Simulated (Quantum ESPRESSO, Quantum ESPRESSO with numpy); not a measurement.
# Strain and the band edges of PbS (Galena), part 2 of 2

What does a small strain do to the gap and valleys of PbS (Galena)?

Quantum ESPRESSO 7.5; DFT PBE, scalar-relativistic, plane waves, PseudoDojo norm-conserving pseudopotentials, table sr-pbe-0.4.1-standard.

So far. Step 6 (Ground state of the strained cell: uniform, -1 %): The run ends at a pressure of 4.25 GPa. Step 8 (Ground state of the strained cell: along z, +1 %): The run ends at a pressure of 1.65 GPa.

The database entry behind the starting cell differs from later determinations by our own check (about 0.1 % short), so it need not match the best structure at ambient conditions.

## 10. Ground state of the strained cell: along z, -1 %

The same strain reversed: the difference of the two runs gives the linear term.

The cell differs from the one that the last finished run ended in (a 4.215 → 4.173 Å, b 4.215 → 4.173 Å, α 60.2 → 59.8°, β 60.2 → 59.8°, γ 59.7 → 60.3°).

File scf.in:

```
&CONTROL
  calculation = 'scf'
  prefix      = 'x'
  outdir      = './tmp'
  pseudo_dir  = './pseudo'
  tprnfor     = .true.
  tstress     = .true.
/
&SYSTEM
  ibrav       = 0
  nat         = 2
  ntyp        = 2
  ecutwfc     = 62.0
  occupations = 'fixed'
  nbnd        = 12
/
&ELECTRONS
  conv_thr         = 1.0d-10
  mixing_beta      = 0.7
  electron_maxstep = 100
/
ATOMIC_SPECIES
 Pb    207.2000  Pb.upf
 S      32.0600  S.upf
CELL_PARAMETERS angstrom
     0.000000000    2.965750000    2.936092500
     2.965750000    0.000000000    2.936092500
     2.965750000    2.965750000    0.000000000
ATOMIC_POSITIONS crystal
 Pb     0.000000000   0.000000000   0.000000000
 S      0.500000000   0.500000000   0.500000000
K_POINTS automatic
 8 8 8 0 0 0
```

Run with:

```
$ OMP_NUM_THREADS=1 mpirun -n 4 pw.x -nk 4 -in scf.in > scf.out
```

The log of the run:

```text
[banner, memory and clock lines left out]
Program PWSCF v.7.5

     Message from routine setup:
     using ibrav=0 with symmetry is DISCOURAGED, use correct ibrav instead

     G-vector sticks info

     bravais-lattice index     =            0
     lattice parameter (alat)  =       7.8864  a.u.
     unit-cell volume          =     348.5503 (a.u.)^3
     number of atoms/cell      =            2
     number of atomic types    =            2
     number of electrons       =        20.00
[...]
atom    2 type  2   force =     0.00000000   -0.00000000   -0.00000000

     Total force =     0.000000     Total SCF correction =     0.000000

     Computing stress (Cartesian axis) and pressure

          total   stress  (Ry/bohr**3)                   (kbar)     P=       29.01
   0.00016518   0.00000000  -0.00000000           24.30        0.00       -0.00
   0.00000000   0.00016518  -0.00000000            0.00       24.30       -0.00
   0.00000000  -0.00000000   0.00026120            0.00       -0.00       38.42

     XML data file, charge density, pseudopotentials, collected wavefunctions
[key lines of the parts left out:]
!    total energy              =    -162.91714444 Ry
convergence has been achieved in  11 iterations
```

It took 9 s on 4 MPI ranks of Arm Neoverse V2, shared host; peak memory 0.28 GiB.

The run ends at a pressure of 2.90 GPa.

## 11. Strained cell: along z, -1 %

File bands.in:

```
&CONTROL
  verbosity = 'high'
  calculation = 'bands'
  prefix      = 'x'
  outdir      = './tmp'
  pseudo_dir  = './pseudo'
/
&SYSTEM
  nbnd = 16
  ibrav       = 0
  nat         = 2
  ntyp        = 2
  ecutwfc     = 62.0
  occupations = 'fixed'
/
&ELECTRONS
  diago_full_acc = .true.
  diago_thr_init = 1.0d-9
  conv_thr         = 1.0d-10
  mixing_beta      = 0.7
  electron_maxstep = 100
/
ATOMIC_SPECIES
 Pb    207.2000  Pb.upf
 S      32.0600  S.upf
CELL_PARAMETERS angstrom
     0.000000000    2.965750000    2.936092500
     2.965750000    0.000000000    2.936092500
     2.965750000    2.965750000    0.000000000
ATOMIC_POSITIONS crystal
 Pb     0.000000000   0.000000000   0.000000000
 S      0.500000000   0.500000000   0.500000000
K_POINTS crystal
 8
   0.000000000  0.500000000  0.000000000 1
   0.500000000  0.000000000  0.000000000 1
   0.000000000  0.000000000  0.500000000 1
   0.500000000  0.500000000  0.500000000 1
   0.000000000  0.500000000  0.000000000 1
   0.500000000  0.000000000  0.000000000 1
   0.000000000  0.000000000  0.500000000 1
   0.500000000  0.500000000  0.500000000 1
```

Run with:

```
$ OMP_NUM_THREADS=1 mpirun -n 4 pw.x -nk 4 -in bands.in > bands.out
```

The log of the run:

```text
[banner, memory and clock lines left out]
Program PWSCF v.7.5

     Atomic positions and unit cell read from directory:
     ./tmp/x.save/

     Message from routine setup:
     using ibrav=0 with symmetry is DISCOURAGED, use correct ibrav instead

     G-vector sticks info

     bravais-lattice index     =            0
     lattice parameter (alat)  =       7.8864  a.u.
     unit-cell volume          =     348.5503 (a.u.)^3
     number of atoms/cell      =            2
     number of atomic types    =            2
     number of electrons       =        20.00
[...]
k =-0.3518 0.3518 0.3553 (  2882 PWs)   bands (ev):

    -7.9746  -7.9710  -7.9519  -7.9048  -7.9021  -3.5512  -0.0398   7.0380
[...]
k = 0.3518 0.3518-0.3553 (  2882 PWs)   bands (ev):

[...]
k = 0.3518 0.3518 0.3553 (  2882 PWs)   bands (ev):

[...]
[... levels at further points cut ...]
          k = 0.3518 0.3518 0.3553 (  2882 PWs)   bands (ev):

    -7.9746  -7.9710  -7.9519  -7.9048  -7.9021  -3.5512  -0.0398   7.0380
     7.0592   8.8828   9.2122  10.7766  10.8402  17.5523  18.9654  19.0281

     XML data file, pseudopotentials, collected wavefunctions
```

It took 1.5 s on 4 MPI ranks; peak memory 0.28 GiB; 5.7 s of CPU time.

From the highest filled level of the list; bands 1 to 10 are filled. Levels at the listed points:

```csv
k1,k2,k3,band 8 (eV),band 9 (eV),band 10 (eV),band 11 (eV),band 12 (eV),band 13 (eV)
0,0.5,0,-1.845,-1.824,0,0.3293,1.894,1.957
0.5,0,0,-1.845,-1.824,0,0.3293,1.894,1.957
0,0,0.5,-1.845,-1.824,0,0.3293,1.894,1.957
0.5,0.5,0.5,-1.845,-1.824,0,0.3293,1.894,1.957
0,0.5,0,-1.845,-1.824,0,0.3293,1.894,1.957
0.5,0,0,-1.845,-1.824,0,0.3293,1.894,1.957
0,0,0.5,-1.845,-1.824,0,0.3293,1.894,1.957
0.5,0.5,0.5,-1.845,-1.824,0,0.3293,1.894,1.957
```

## 12. Ground state of the strained cell: shear along [111], +1 %

A shear along [111] gives the trigonal potential and C44.

The cell differs from the one that the last finished run ended in (a 4.173 → 4.237 Å, b 4.173 → 4.237 Å, c 4.194 → 4.237 Å, α 59.8 → 58.7°, β 59.8 → 58.7°, γ 60.3 → 58.7°).

Edit scf.in of step 10 so:

```diff
@@ -25,5 +25,5 @@
 CELL_PARAMETERS angstrom
-     0.000000000    2.965750000    2.936092500
-     2.965750000    0.000000000    2.936092500
-     2.965750000    2.965750000    0.000000000
+     0.059315000    2.995407500    2.995407500
+     2.995407500    0.059315000    2.995407500
+     2.995407500    2.995407500    0.059315000
 ATOMIC_POSITIONS crystal
```

Run with:

```
$ OMP_NUM_THREADS=1 mpirun -n 4 pw.x -nk 4 -in scf.in > scf.out
```

The log of the run:

```text
[banner, memory and clock lines left out]
Program PWSCF v.7.5

     Message from routine setup:
     using ibrav=0 with symmetry is DISCOURAGED, use correct ibrav instead

     G-vector sticks info

     bravais-lattice index     =            0
     lattice parameter (alat)  =       8.0059  a.u.
     unit-cell volume          =     351.9661 (a.u.)^3
     number of atoms/cell      =            2
     number of atomic types    =            2
     number of electrons       =        20.00
[...]
atom    2 type  2   force =     0.00000000   -0.00000000    0.00000000

     Total force =     0.000000     Total SCF correction =     0.000000

     Computing stress (Cartesian axis) and pressure

          total   stress  (Ry/bohr**3)                   (kbar)     P=       22.40
   0.00015229  -0.00002778  -0.00002778           22.40       -4.09       -4.09
  -0.00002778   0.00015229  -0.00002778           -4.09       22.40       -4.09
  -0.00002778  -0.00002778   0.00015229           -4.09       -4.09       22.40

     XML data file, charge density, pseudopotentials, collected wavefunctions
[key lines of the parts left out:]
!    total energy              =    -162.91756690 Ry
convergence has been achieved in  11 iterations
```

Elapsed: 14 s, on 4 MPI ranks; peak memory 0.28 GiB.

The run ends at a pressure of 2.24 GPa.

## 13. Strained cell: shear along [111], +1 %

Edit bands.in of step 11 so:

```diff
@@ -26,5 +26,5 @@
 CELL_PARAMETERS angstrom
-     0.000000000    2.965750000    2.936092500
-     2.965750000    0.000000000    2.936092500
-     2.965750000    2.965750000    0.000000000
+     0.059315000    2.995407500    2.995407500
+     2.995407500    0.059315000    2.995407500
+     2.995407500    2.995407500    0.059315000
 ATOMIC_POSITIONS crystal
```

Run with:

```
$ OMP_NUM_THREADS=1 mpirun -n 4 pw.x -nk 4 -in bands.in > bands.out
```

The log of the run:

```text
[banner, memory and clock lines left out]
Program PWSCF v.7.5

     Atomic positions and unit cell read from directory:
     ./tmp/x.save/

     Message from routine setup:
     using ibrav=0 with symmetry is DISCOURAGED, use correct ibrav instead

     G-vector sticks info

     bravais-lattice index     =            0
     lattice parameter (alat)  =       8.0059  a.u.
     unit-cell volume          =     351.9661 (a.u.)^3
     number of atoms/cell      =            2
     number of atomic types    =            2
     number of electrons       =        20.00
[...]
k =-0.3643 0.3572 0.3572 (  2898 PWs)   bands (ev):

    -8.1205  -8.1066  -8.0947  -8.0506  -8.0448  -3.6286  -0.1013   6.8682
[...]
k = 0.3572 0.3572-0.3643 (  2898 PWs)   bands (ev):

[...]
k = 0.3501 0.3501 0.3501 (  2932 PWs)   bands (ev):

[...]
[... levels at further points cut ...]
          k = 0.3501 0.3501 0.3501 (  2932 PWs)   bands (ev):

    -8.1184  -8.1184  -8.0892  -8.0479  -8.0479  -3.6774  -0.2480   7.0084
     7.0084   8.8253   9.2380  10.8439  10.8439  17.3662  18.7632  18.7632

     XML data file, pseudopotentials, collected wavefunctions
```

Wall time 1.8 s (4 MPI ranks); peak memory 0.28 GiB; 7 s of CPU time.

From the highest filled level of the list; bands 1 to 10 are filled. Levels at the listed points:

```
 k1   k2   k3  band 8 (eV)  band 9 (eV)  band 10 (eV)  band 11 (eV)  band 12 (eV)  band 13 (eV)
  0  0.5    0       -1.957       -1.872       -0.1552        0.1871         1.745         1.854
0.5    0    0       -1.957       -1.872       -0.1552        0.1871         1.745         1.854
  0    0  0.5       -1.957       -1.872       -0.1552        0.1871         1.745         1.854
0.5  0.5  0.5       -1.817       -1.817             0        0.4127         2.019         2.019
  0  0.5    0       -1.957       -1.872       -0.1552        0.1871         1.745         1.854
0.5    0    0       -1.957       -1.872       -0.1552        0.1871         1.745         1.854
  0    0  0.5       -1.957       -1.872       -0.1552        0.1871         1.745         1.854
0.5  0.5  0.5       -1.817       -1.817             0        0.4127         2.019         2.019
```

## 14. Ground state of the strained cell: shear along [111], -1 %

The opposite sign, so that central differences cancel the even orders.

The cell differs from the one that the last finished run ended in (a 4.237 → 4.153 Å, b 4.237 → 4.153 Å, c 4.237 → 4.153 Å, α 58.7 → 61.3°, β 58.7 → 61.3°, γ 58.7 → 61.3°).

Edit scf.in of step 12 so:

```diff
@@ -25,5 +25,5 @@
 CELL_PARAMETERS angstrom
-     0.059315000    2.995407500    2.995407500
-     2.995407500    0.059315000    2.995407500
-     2.995407500    2.995407500    0.059315000
+    -0.059315000    2.936092500    2.936092500
+     2.936092500   -0.059315000    2.936092500
+     2.936092500    2.936092500   -0.059315000
 ATOMIC_POSITIONS crystal
```

Run with:

```
$ OMP_NUM_THREADS=1 mpirun -n 4 pw.x -nk 4 -in scf.in > scf.out
```

The log of the run:

```text
[banner, memory and clock lines left out]
Program PWSCF v.7.5

     Message from routine setup:
     using ibrav=0 with symmetry is DISCOURAGED, use correct ibrav instead

     G-vector sticks info

     bravais-lattice index     =            0
     lattice parameter (alat)  =       7.8474  a.u.
     unit-cell volume          =     351.9646 (a.u.)^3
     number of atoms/cell      =            2
     number of atomic types    =            2
     number of electrons       =        20.00
[...]
atom    2 type  2   force =     0.00000000   -0.00000000    0.00000000

     Total force =     0.000000     Total SCF correction =     0.000000

     Computing stress (Cartesian axis) and pressure

          total   stress  (Ry/bohr**3)                   (kbar)     P=       22.40
   0.00015229   0.00002553   0.00002553           22.40        3.75        3.75
   0.00002553   0.00015229   0.00002553            3.75       22.40        3.75
   0.00002553   0.00002553   0.00015229            3.75        3.75       22.40

     XML data file, charge density, pseudopotentials, collected wavefunctions
[key lines of the parts left out:]
!    total energy              =    -162.91757881 Ry
convergence has been achieved in  11 iterations
```

It took 10 s on 4 MPI ranks; peak memory 0.28 GiB.

The run ends at a pressure of 2.24 GPa.

## 15. Strained cell: shear along [111], -1 %

Edit bands.in of step 13 so:

```diff
@@ -26,5 +26,5 @@
 CELL_PARAMETERS angstrom
-     0.059315000    2.995407500    2.995407500
-     2.995407500    0.059315000    2.995407500
-     2.995407500    2.995407500    0.059315000
+    -0.059315000    2.936092500    2.936092500
+     2.936092500   -0.059315000    2.936092500
+     2.936092500    2.936092500   -0.059315000
 ATOMIC_POSITIONS crystal
```

Run with:

```
$ OMP_NUM_THREADS=1 mpirun -n 4 pw.x -nk 4 -in bands.in > bands.out
```

The log of the run:

```text
[banner, memory and clock lines left out]
Program PWSCF v.7.5

     Atomic positions and unit cell read from directory:
     ./tmp/x.save/

     Message from routine setup:
     using ibrav=0 with symmetry is DISCOURAGED, use correct ibrav instead

     G-vector sticks info

     bravais-lattice index     =            0
     lattice parameter (alat)  =       7.8474  a.u.
     unit-cell volume          =     351.9646 (a.u.)^3
     number of atoms/cell      =            2
     number of atomic types    =            2
     number of electrons       =        20.00
[...]
k =-0.3431 0.3501 0.3501 (  2912 PWs)   bands (ev):

    -8.1212  -8.1116  -8.0904  -8.0505  -8.0454  -3.6530  -0.1748   6.9204
[...]
k = 0.3501 0.3501-0.3431 (  2912 PWs)   bands (ev):

[...]
k = 0.3572 0.3572 0.3572 (  2902 PWs)   bands (ev):

[...]
[... levels at further points cut ...]
          k = 0.3572 0.3572 0.3572 (  2902 PWs)   bands (ev):

    -8.1104  -8.1104  -8.1001  -8.0469  -8.0469  -3.6038  -0.0269   6.8621
     6.8621   8.5892   8.9256  10.5022  10.5022  17.4120  18.9690  18.9690

     XML data file, pseudopotentials, collected wavefunctions
```

Wall time 1.5 s (4 MPI ranks); peak memory 0.28 GiB; 5.6 s of CPU time.

From the highest filled level of the list; bands 1 to 10 are filled. Levels at the listed points:

```csv
k1,k2,k3,band 8 (eV),band 9 (eV),band 10 (eV),band 11 (eV),band 12 (eV),band 13 (eV)
0,0.5,0,-1.829,-1.751,0,0.3685,1.921,2.059
0.5,0,0,-1.829,-1.751,0,0.3685,1.921,2.059
0,0,0.5,-1.829,-1.751,0,0.3685,1.921,2.059
0.5,0.5,0.5,-1.887,-1.887,-0.1598,0.1766,1.753,1.753
0,0.5,0,-1.829,-1.751,0,0.3685,1.921,2.059
0.5,0,0,-1.829,-1.751,0,0.3685,1.921,2.059
0,0,0.5,-1.829,-1.751,0,0.3685,1.921,2.059
0.5,0.5,0.5,-1.887,-1.887,-0.1598,0.1766,1.753,1.753
```

## 16. Deformation potentials

Levels of different cells share no zero. Differences between bands need none; single edges are taken against the potential at the nuclei and a deep semicore band.

This step: DFT PBE, scalar-relativistic, plane waves, PseudoDojo norm-conserving pseudopotentials, table sr-pbe-0.4.1-standard (Quantum ESPRESSO with numpy post-processing).

This step gave:

```
bulk modulus                            : 62.6 GPa
conduction volume potential             : 0.404 eV, from the deepest semicore band
valence volume potential                : -3.251 eV, from the deepest semicore band
C11                                     : 150.6 GPa
C12                                     : 18.6 GPa
C44                                     : 19.6 GPa
Ξu of the L valleys                     : 7.826 eV, Herring-Vogt Xi_u of that conduction valley
effective acoustic potentials           : 5.47 eV, electrons, as the scattering model takes them: the volume part, with a shear part where a uniaxial potential or b and d were obtained; below cubic symmetry the r.m.s. over the strain directions that were run, each counted once
volume deformation potential of the gap : 3.655 eV, dE_gap/dlnV
pressure coefficient of the gap         : -58.4 meV/GPa
```

Central differences at +-0.01; hydro per unit volume strain; trig: xy = yz = xz; mean over a degenerate set; potential at the nuclei: smooth potential under a Gaussian of 0.2 Å, mean over atoms; neither reference gives absolute potentials. Deformation, by row:

| strain | band | point | kx (Å⁻¹) | ky (Å⁻¹) | kz (Å⁻¹) | dE/d(strain), from the electrostatic potential at the nuclei (eV) | the same from the deepest semicore band (eV) | lowest branch less the mean (eV) | highest branch less the mean (eV) |
| --- | --- | --- | --- | --- | --- | --- | --- | --- | --- |
| hydro | conduction | L | -0.53 | 0.53 | -0.53 | -0.21 | 0.404 | - | - |
| hydro | valence | L | -0.53 | 0.53 | -0.53 | -3.865 | -3.251 | - | - |
| zz | conduction | L | -0.53 | 0.53 | -0.53 | -0.204 | 0.411 | - | - |
| zz | valence | L | -0.53 | 0.53 | -0.53 | -3.869 | -3.254 | - | - |
| trig | conduction | L | -0.53 | 0.53 | -0.53 | -5.244 | -5.223 | - | - |
| trig | conduction | L | -0.53 | -0.53 | -0.53 | 15.63 | 15.65 | - | - |
| trig | valence | L | -0.53 | 0.53 | -0.53 | -3.937 | -3.916 | - | - |
| trig | valence | L | -0.53 | -0.53 | -0.53 | 11.81 | 11.83 | - | - |

One per cent more volume, by uniform scaling, moves the gap of 0.37 eV by +37 meV.

## 17. Results

| Property | Result |
| --- | --- |
| bulk modulus | 62.6 GPa |
| conduction volume potential | 0.404 eV, from the deepest semicore band |
| valence volume potential | -3.251 eV, from the deepest semicore band |
| C11 | 150.6 GPa |
| C12 | 18.6 GPa |
| C44 | 19.6 GPa |
| Ξu of the L valleys | 7.826 eV, Herring-Vogt Xi_u of that conduction valley |
| effective acoustic potentials | 5.47 eV, electrons, as the scattering model takes them: the volume part, with a shear part where a uniaxial potential or b and d were obtained; below cubic symmetry the r.m.s. over the strain directions that were run, each counted once |
| volume deformation potential of the gap | 3.655 eV, dE_gap/dlnV |
| pressure coefficient of the gap | -58.4 meV/GPa |

In words: The gap changes by 3.65 eV per unit of uniform volume strain, and by -58 meV per GPa of hydrostatic pressure. Uniform shrinking of the cell narrows the gap. A shear along [111] splits the equivalent conduction valleys, which repopulates them and changes the conductivity mass. Differences between bands need no reference. Shifts of a single edge depend on the reference, and neither one used here is absolute. Spin–orbit coupling is left out, which can shift and split bands of the heavier elements.

[Launcher and loader lines and one remark on files are left out of these logs.]

[Logs are printed without paths, hosts, clocks, repeated set-up lines and the standing remarks that a program may print on its own settings, such as how far it seeks lower states.]

[Hosts, paths, dates, database ids (printed as entryN), source tags and the programs' standing remarks are cut or masked in the printed files.]
